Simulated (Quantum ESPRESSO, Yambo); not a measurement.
CsI (Pm-3m), treated twice.

```
Cs I
1.0
     4.56670    0.00000    0.00000
     0.00000    4.56670    0.00000
     0.00000    0.00000    4.56670
Cs I
1 1
Cartesian
  0.0000 0.0000 0.0000
  2.2833 2.2833 2.2833
```

The cell and positions come from the Crystallography Open Database and are kept as given unless a step says otherwise. Spin-orbit coupling is left out unless a run names it.

The first (Yambo, G0W0 on PBE, norm-conserving files, 4×4×4 mesh, 179 bands, screening to 156.5 eV, Godby-Needs plasmon pole) moved the gap on the mesh from 3.89 eV to 5.68 eV.

**Question.** What gap does the second give (Yambo, one-shot COHSEX on PBE, norm-conserving files, 4×4×4 mesh, 179 bands, screening to 156.5 eV, static)?

6.74 eV, that is +1.07 eV from the first. The static limit lacks the factor Z and usually overshoots.

In the one-shot COHSEX run levels were corrected at 2 k points alone, so a gap called «on the mesh» is the least over those, and an edge elsewhere would be missed.

The many-body steps are scalar-relativistic: spin-orbit coupling is not in them.

Measured cost of this study's runs, whether or not they are used above (PBE, CsI, 2 atoms, k-mesh 4×4×4, cutoff 76 Ry), all on 4 MPI ranks of Arm Neoverse V1, shared host:

| program | run | bands | wall time |
| --- | --- | --- | --- |
| Quantum ESPRESSO's pw.x | SCF | – | 7.7 s |
| Quantum ESPRESSO's pw.x | states at fixed density | 414 | 2.6 min |

Each time is that of one step. Some steps read the files of earlier runs, which need not all be listed here.

[Paths, hosts, dates, memory and timing lines, banners, echoed tables and standing remarks are left out of the program output.]

[Logs are printed without paths, hosts, clocks, repeated set-up lines and the standing remarks that a program may print on its own settings, such as how far it seeks lower states.]

[Runs of the session that timed out or met a known fault of the program may be left out.]

[Hosts, paths, dates, database ids (printed as entryN), source tags and the programs' standing remarks are cut or masked in the printed files.]

[This study's Quantum ESPRESSO runs used version 7.5.]
